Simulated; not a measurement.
# Al_i (6-fold void) (+1) in a 72-atom cell of AlGaN2 (P3m1), part 2 of 2

Wanted: the geometry of Al_i (6-fold void) at charge +1 in AlGaN2 (P3m1), and the states that it brings. We take a cell of 72 host atoms with 1 Al put in.

Plane-wave PAW DFT, PBEsol and r2SCAN; relaxation and single points of a defect supercell at fixed charge in a uniform background.

So far: Set-up; Relaxation, PBEsol.

## (2) Relaxation, PBEsol (continued)

Level of this step: plane-wave PAW DFT, PBEsol; relaxation of all atoms of a defect supercell at fixed charge in a uniform background.

Relaxation path:

```csv
step,energy less that of the first step (eV),largest force component (eV/Å)
1,0.0000,14.3145
2,-7.4235,6.3173
3,-10.3946,1.0516
4,-10.8746,0.5730
5,-11.0940,0.4854
6,-11.1863,0.3995
7,-11.3339,0.4335
8,-11.4164,0.3760
9,-11.3914,0.7161
10,-11.4839,0.2498
11,-11.5386,0.3903
12,-11.6190,0.4649
13,-11.7242,0.7052
14,-11.7391,0.2726
15,-11.7641,0.1134
16,-11.7626,0.1674
17,-11.7692,0.0241
18,-11.7694,0.0087
```

Relaxation steps 9, 16 were tried and not accepted.

The atoms that moved most (Å, from the sites as typed, ahead of the random displacement, the mean shift of all atoms taken out):

```csv
atom,dx,dy,dz,length
Al73,-0.461,-0.526,-0.369,0.791
N3,-0.060,0.045,-0.520,0.525
Ga2,-0.118,0.083,0.441,0.464
Al37,0.182,0.103,-0.284,0.353
Al5,0.012,-0.194,-0.285,0.345
N36,0.066,0.195,0.250,0.324
N4,-0.123,-0.135,0.245,0.306
N40,0.034,0.076,-0.205,0.221
```

The largest force component ends at 0.0087 eV/Å, within the tolerance of 0.02 eV/Å. The energy fell by 11.77 eV, counted from the randomly displaced start.

Neighbours of Al73 at the end:

```csv
atom,distance (Å)
N3,1.859
N51,1.946
N11,1.948
Ga2,2.279
Al5,2.401
Al37,2.402
Al13,2.528
Ga10,2.536
Ga50,2.538
```

## (3) Single point

The relaxed structure is kept and the sampling changed to a 2×2×2 shifted mesh. This run also reports how far each state near the gap is spread.

The sampling is now a 2×2×2 shifted mesh.

Contents of qp1.point/input.yaml:

```yaml
crystal:
  checkpoint: "../qp1.relax.run"
  host: checkpoint
total_charge: 1
basis:
  ecutwfc: 420
  xc_grid: 2
hamiltonian:
  xc: pbesol
kpoints:
  mp_grid: { grid: [2, 2, 2], shift: [0.5, 0.5, 0.5] }
scf:
  occupations: { method: fermi_dirac, width: 0.01 }
  max_iter: 80
output:
  forces: true
  eigenvalues: true
  charged_corrections:
    epsilon: [5.11, 5.11, 5.28]
    static_epsilon: [9.11, 9.11, 10.27]
    defect_position: [0.209209, 0.271271, 0.152244]
  eigenstates: { localisation: true }
  populations: true
  band_densities: [{ bands: [v1, v1] }, { bands: [c1, c1] }]
  write_density: true
  write_potential: true
  volumetric_format: npy
  elf: true
checkpoint:
  read: "../qp1.relax.run"
  write: "../qp1.point.run"
  compress: false
  write_wavefunctions: false
  write_every: 100000
```

The run is started by

```sh
$ dft run input.yaml --threads 4 --pin off --max-ram 7536MiB --backend cpu --events-out ev --progress --plain --runs-dir out
```

Numbers of over 12 decimals in the logs are rounded to 6 here.

What it wrote:

```text
[...]
crystal.checkpoint: the structure is that of <dir>, a `relax` run, at its step 18: its result, under pbesol at a charge of 1 e; 73 atoms read, 0 with a starting moment; crystal.structure_sha256 for this input is
[...]
Crystal: 73 atoms, lattice volume = 786.622 Å³
Basis set: ecut = 420 eV, 15335 PW (Γ), exchange–correlation on 128×128×144 points (8 copies of the dense FFT grid, shifted against one another)
Bands: 308, of which v1, the nominal top of the filled ones, is band 235 counted from 1 (234 counted from 0)
Symmetry: 1 space group operations
[...]
k-points: 4 of 8 (time reversal used)
[...]
Stability of the state it starts from, as read at its close in the unpolarized treatment: not read negative (Ritz values of 1 − χ₀K, real part plus size of imaginary part, from 1.1 to 1.7, by its mixing steps under no symmetry)
[...]
iter 1 solved again at ethr=7.17e-6 eV; its pass at ethr=3.10e-3 eV (dr2=3.37e-2 eV) is discarded
[...]
SCF iter   7: F=-91046.535726 eV  HF=-91046.535726 eV  |F-HF|=5.68e-8  |Δ(HF+E_count)|=   1.22e-8  Δρ=2.10e-6  dr2=2.75e-8  ethr=2.13e-11  ⟨swp⟩=11.0  Hψ=7442  notcnv=0
SCF 1 converged in 7 iterations: F = -91046.535726 eV  dr2 = 2.75e-8
[...]
SCF converged after 7 iterations
Free energy (F): -91046.535726 eV
[...]
Internal energy: -91046.535726 eV  (E = F + TS)
E sigma→0 (E₀):  -91046.535726 eV
Fermi energy:    11.573236 eV
[...]
--- Forces (eV/Å), atoms counted from 1 ---
  atom   1  Al     0.00548283    -0.03844950     0.03398281
  atom   2  Ga     0.06243918    -0.04731684     0.05405354
  atom   3  N     -0.09282588     0.04473016    -0.01292209
  [... 6 atoms left out ...]
  atom  10  Ga    -0.00642794     0.01400336     0.01669006
  atom  11  N     -0.00323574    -0.03947677     0.00107103
  atom  12  N      0.02762891    -0.00167036     0.01563604
  [... 23 atoms left out ...]
  atom  36  N     -0.00106819    -0.05555226    -0.05376167
  atom  37  Al     0.00427225    -0.02247553    -0.00632471
  [... 12 atoms left out ...]
  atom  50  Ga     0.00539920    -0.00789153     0.00841713
  atom  51  N      0.03116964     0.02548920     0.01071812
  [... 21 atoms left out ...]
  atom  73  Al    -0.06287762     0.04012526    -0.03151769
  max |Σ_I F_I| component: 1.07e-4 eV/Å
[...]
F Makov-Payne    = n/a  (the rows are of the electrons' constant alone; dft place-levels tells what screens the charge)
[...]
--- Band table (eV) ---
[...]
[... further k-points left out ...]
--- Löwdin populations: 73 sites ---
  site symbol       q [e]
     0     Al      1.8843
     1     Ga     12.4984
     2      N      5.9727
  [... 6 atoms left out ...]
     9     Ga     12.2739
    10      N      5.8927
    11      N      5.7726
  [... 23 atoms left out ...]
    35      N      5.7960
    36     Al      1.8901
  [... 12 atoms left out ...]
    49     Ga     12.2736
    50      N      5.8925
  [... 21 atoms left out ...]
    72     Al      2.2727
  spilling = 0.004102 (of n_electrons = 470.000000)
--- Band densities, each state counted as filled ---
  window                                       electrons  max residual (eV)  cut levels
  bands: [v1, v1]                               2.000000             3.2e-9           0
  bands: [c1, c1]                               2.000000             1.6e-4           0
```

The job ended after 69 s (4 threads of Arm Neoverse V2, shared host; peak memory 4.4 GiB).

In the SCF lines HF is the Harris–Foulkes energy and dr2 the Hartree energy of the density residual, in eV; the loop may stop once dr2 is under the threshold and the program's other checks hold. Hψ counts applications of the Hamiltonian.

Under PBEsol at a 2×2×2 shifted mesh the largest force component on this structure is 0.09 eV/Å.

States next to the filling edge at the first k-point, on the run's own zero (eigenstates.tsv). The participation number counts the atoms that a state is spread over, of 73; bands count from 0.

```csv
spin,band,energy (eV),occupation,participation,largest share on,share
both,229,8.084,2.00,32.9,N4,0.06
both,230,8.153,2.00,37.9,N32,0.05
both,231,8.187,2.00,36.4,N71,0.05
both,232,8.281,2.00,41.0,N32,0.05
both,233,8.366,2.00,40.7,N4,0.04
both,234,10.927,2.00,9.0,Al73,0.20
both,235,12.671,0.00,39.3,N51,0.06
both,236,12.746,0.00,32.6,Ga10,0.07
both,237,12.928,0.00,53.9,Al73,0.05
both,238,13.215,0.00,52.5,Al37,0.04
both,239,13.388,0.00,55.5,Ga10,0.05
```

Under PBEsol at the first k-point of a 2×2×2 shifted mesh, the highest filled state is spread over 9 of 73 atoms, and the lowest empty one, 1.74 eV above it, is spread over 39 of 73 atoms.

Valence electrons by atom (Löwdin), nearest atoms first, with the excess over far atoms of the same element, which can also hold differences between inequivalent host sites (the log counts sites from 0):

```csv
atom,distance from the centre (Å),electrons,excess
Al73,0.79,2.273,0.379
N11,1.76,5.893,0.029
Ga10,2.00,12.274,0.016
Ga2,2.03,12.498,0.240
N3,2.12,5.973,0.108
Al37,2.20,1.890,-0.003
N36,2.24,5.796,-0.068
N51,2.68,5.892,0.028
```

Smooth density of the highest filled band in the bc plane at fractional x = 0.209, through the centre, with atoms of Ga and N within 0.45 Å of it.

Ten steps, logarithmic in the rise over the least value, from '_' (0.00 Å⁻³) to '@' (0.30 Å⁻³), each cell a mean:
```
::++%%%%++..__________::::::::..____________________
::++****++::__________........____________________..
::--====--::________________________________________
__..::::::__________________________________________
____....____________________________________________
____....____________________________________________
____....____________________________________________
____________________________________________________
____________________________________________________
______________________....__________________________
____..::..____________..____________________________
____....____________......__________________________
____________________________________________________
____..........______________________________________
__..::::..........__________________________________
__::----..__......__________________________________
__::++++====::..______....__________________________
::==++--**##**++--::..--::__________________________
--++**##%%%%%%##**==....__________________________..
::==**##%%%%%%##**==..______________________________
__..--==******++==::::--::__________________________
..--++++--::::::..--****--__________________________
::**@@@@##==..__..--++++::....________..____________
__--##@@**--______....----::::..____________________
```
Columns run along b (9.4 Å), rows up along c (10.2 Å). Atoms in or near the plane, at fractional coordinates: Ga at (0.12, 0.29), N at (0.12, 0.01), Ga at (0.11, 0.75), N at (0.11, 0.56), Ga at (0.45, 0.27), N at (0.43, 0.05), Ga at (0.45, 0.75), N at (0.45, 0.56), Ga at (0.78, 0.25), N at (0.78, 0.06), Ga at (0.78, 0.75), N at (0.78, 0.56).

Smooth density of the lowest empty band in the bc plane at fractional x = 0.209, through the centre, with atoms of Ga and N within 0.45 Å of it.

Ten even steps from '_' (-0.012 Å⁻³) to '@' (0.058 Å⁻³), each cell a mean:
```
::::++**--::::::::::..::::::------::::........::::::
::::::--::::..::::::::::::::::::::::::........::::::
....::::::......::::::::::::::::::::::::............
..................::::::::::........::::::::........
....::::::..........::::::::........::::::::........
::::....::::::....::......::::....::::..__..::......
::::....::::::::..::::....::::::::::::....::::......
::::::::::::::::............::::::::::::............
....::::................................::..........
..::----::..........::::::::........::----::........
..::--==::..........::----::........::----::........
..::::::::............::::............::::::........
::............................::..............::::::
::::::::::::::..............::::::............::::::
::::::::::::..........::::::::........::::::........
::::::::::..........::::::::..........::::::........
::::..__::::....::::::::::::::..........::::........
::--::..----::::::--::__..--::..............::......
::==++++++==------====------::::............::::::::
::--========----------::::::::::::..........::::::::
::::::::--------::::::::::..::::::....::::....::::::
....::::::::::::::::++@@**::..::::..::----::..::::::
::::++++::::::::::::++@@**::::::::..::--==::....::::
::--++==::..::::::::::--::::::::::::..::::::....::::
```
Columns run along b (9.4 Å), rows up along c (10.2 Å). Atoms in or near the plane, at fractional coordinates: Ga at (0.12, 0.29), N at (0.12, 0.01), Ga at (0.11, 0.75), N at (0.11, 0.56), Ga at (0.45, 0.27), N at (0.43, 0.05), Ga at (0.45, 0.75), N at (0.45, 0.56), Ga at (0.78, 0.25), N at (0.78, 0.06), Ga at (0.78, 0.75), N at (0.78, 0.56).

Valence density in the bc plane at fractional x = 0.209, through the centre, with atoms of Ga and N within 0.45 Å of it. It is the smooth field of the valence electrons, not physical close to the nuclei.

Values in e/Å³, 13 rows by 16 columns, each cell a mean:
```
 0  2  2  0  0  0  0  0  0  0  0  0  0  0  0  0
 0  0  0  0  0  0  0  0  0  0  0  0  0  0  0  0
 1  8  4  0  0  0  2  7  1  0  0  1  8  1  0  0
 1 12  6  0  0  0  5 16  1  0  0  2 16  2  0  0
 0  1  1  0  0  0  1  1  0  0  0  1  1  1  0  0
 1  3  2  0  0  0  2  3  1  0  0  1  3  2  0  0
 0  1  1  0  0  0  1  1  0  0  0  1  1  1  0  0
 0  0  0  0  0  0  0  0  0  0  0  0  0  0  0  0
 0  6  8  0  0  0  1  2  0  0  0  0  1  0  0  0
 0  9 11  1  0  0  6 16  1  0  0  2 21  4  0  0
 0  0  0  0  0  0  1  1  0  0  0  1  3  1  0  0
 0  0  0  0  0  1  2  2  0  0  0  1  2  1  0  0
 1  3  3  1  0  1  2  2  1  0  0  1  3  1  0  0
```
Columns run along b (9.4 Å), rows up along c (10.2 Å). Atoms in or near the plane, at fractional coordinates: Ga at (0.12, 0.29), N at (0.12, 0.01), Ga at (0.11, 0.75), N at (0.11, 0.56), Ga at (0.45, 0.27), N at (0.43, 0.05), Ga at (0.45, 0.75), N at (0.45, 0.56), Ga at (0.78, 0.25), N at (0.78, 0.06), Ga at (0.78, 0.75), N at (0.78, 0.56).

## (4) Single point on the relaxed structure, r2SCAN

r2SCAN on the same structure is run to see how far the result rests on the functional, though not on the errors that semilocal functionals share; the sampling changes too, to one point at (¼, ¼, ¼), so differences hold both changes.

The sampling is now one point at (¼, ¼, ¼).

Contents of qp1.r2scan/input.yaml:

```yaml
crystal:
  checkpoint: "../qp1.relax.run"
  host: checkpoint
total_charge: 1
basis:
  ecutwfc: 500
  xc_grid: 2
hamiltonian:
  xc: r2scan
kpoints:
  mp_grid: { grid: [1, 1, 1], shift: [0.25, 0.25, 0.25] }
scf:
  occupations: { method: fermi_dirac, width: 0.01 }
  max_iter: 80
output:
  forces: true
  eigenvalues: true
  charged_corrections:
    epsilon: [5.11, 5.11, 5.28]
    static_epsilon: [9.11, 9.11, 10.27]
    defect_position: [0.209209, 0.271271, 0.152244]
checkpoint:
  write: "../qp1.r2scan.run"
  compress: false
  write_wavefunctions: false
  write_every: 100000
```

What it wrote:

```text
[...]
Crystal: 73 atoms, lattice volume = 786.622 Å³
Basis set: ecut = 500 eV, 20017 PW (Γ), exchange–correlation on 144×144×150 points (8 copies of the dense FFT grid, shifted against one another)
Bands: 308, of which v1, the nominal top of the filled ones, is band 235 counted from 1 (234 counted from 0)
Symmetry: 1 space group operations
[...]
k-points: 1
[...]
SCF iter   1: F=—  HF=-92431.088899 eV  |F-HF|=—  |Δ(HF+E_count)|=         —  Δρ=1.70e-2  dr2=1.87e0  dr2_τ=4.52e0  ethr=1.77e-3  ⟨swp⟩=5.0  Hψ=1220  notcnv=0  defer=57
[...]
SCF iter   3: F=—  HF=-92432.398502 eV  |F-HF|=—  |Δ(HF+E_count)|=   1.06e-1  Δρ=3.82e-3  dr2=9.22e-2  dr2_τ=3.94e-3  ethr=8.51e-5  ⟨swp⟩=4.0  Hψ=479  notcnv=0  defer=34
[...]
SCF converged after 10 iterations
Free energy (F): -92432.374186 eV
[...]
Internal energy: -92432.374186 eV  (E = F + TS)
E sigma→0 (E₀):  -92432.374186 eV
Fermi energy:    12.050107 eV
[...]
--- Forces (eV/Å), atoms counted from 1 ---
  atom   1  Al    -0.00622735    -0.02223149    -0.15290291
  atom   2  Ga    -0.13193052     0.07303899    -0.04857020
  atom   3  N     -0.09809272     0.05561414     0.03896265
  [... 6 atoms left out ...]
  atom  10  Ga     0.03967965    -0.05073370     0.06029564
  atom  11  N     -0.01543627    -0.10043412    -0.02426714
  atom  12  N     -0.01355839     0.01175873     0.08907787
  [... 23 atoms left out ...]
  atom  36  N      0.03822753     0.01462535     0.13732042
  atom  37  Al    -0.02421827    -0.08784191    -0.02895869
  [... 12 atoms left out ...]
  atom  50  Ga     0.06728169    -0.01051802     0.05630756
  atom  51  N      0.07991983     0.06402445    -0.02007402
  [... 21 atoms left out ...]
  atom  73  Al     0.05639900    -0.02953139    -0.28531734
  max |Σ_I F_I| component: 3.35e-2 eV/Å
[...]
--- Band table (eV) ---
[...]
```

Elapsed: 28 s, on 4 threads; peak memory 2 GiB; 1.8 min of CPU time.

Under r2SCAN at one point at (¼, ¼, ¼) the largest force component on this structure is 0.29 eV/Å, so it isn't at rest in these settings. Filled and empty levels lie 2.10 eV apart, against 1.73 eV under PBEsol at the same k-points.

From the caveats of place-levels on the PBEsol run of this state at a 2×2×2 shifted mesh, each cut to its opening words:

- charge +1: it parts from the run at its places by a charge that spreads by about 2.7 Å along one vector (1.4 Å or more is wide), by its potential at epsilon [5.11, 5.11, [...]
- charge +1: the far atoms show a dipole or second moment of the defect's charge, for which the correction takes or leaves out 0.073 eV: further moments aren't read, and [...]

## (5) Results

| Property | Result |
| --- | --- |
| charge | +1 |
| total moment | none, the run has no spin polarisation |
| energy gained in the first finished relaxation of this state as set up | 11.77 eV, from the start as set up |
| largest displacement from the places given at the start (PBEsol) | 0.79 Å |
| neighbours of Al73 (PBEsol) | N 1.86, N 1.95, N 1.95, Ga 2.28, Al 2.40, Al 2.40 Å |
| highest filled state at the first k-point | spread over 9 of 73 atoms |
| lowest empty state at the first k-point | 1.74 eV above it, spread over 39 of 73 atoms |

At charge +1 the cell relaxes by 11.77 eV from its start (a figure that depends in part on that start) in its first finished relaxation; after the last one (PBEsol) atoms stand up to 0.79 Å from the places given at the start; at the first k-point the highest filled state is spread over 9 of 73 atoms and the lowest empty one lies 1.74 eV above it. place-levels (PBEsol) holds charge +1 at 0 μB, and puts (+2/+1) at 2.06 eV and (+1/0) at 3.26 eV (with band filling) above the valence top, with a gap of 2.82 eV. The energy fell by 11.769 eV from the randomly displaced start; against the sites as typed, Al73 ends farthest off, by 0.79 Å, once the mean shift is taken out. Al73 ends 0.79 Å from where it was put, so the defect's name tells the start alone. Against a neutral run at the same places, place-levels reads the difference in charge as wide (2.70 Å where it is widest against the cell, wide from 1.42 Å); the carrier so read can be that of either run. Keep in mind: PBEsol makes the gap too small and tends to spread out bound carriers.

[Logs are printed without paths, hosts, clocks, repeated set-up lines and the standing remarks that a program may print on its own settings, such as how far it seeks lower states.]

[Hosts, paths, dates, database ids (printed as entryN), source tags and the programs' standing remarks are cut or masked in the printed files.]

[A defect's name tells the site on which it was built; relaxed atoms can leave that site.]

[For some hosts the program warned that the k-mesh of the response run may be too coarse for force constants and the static dielectric constant; such warnings are not shown here.]
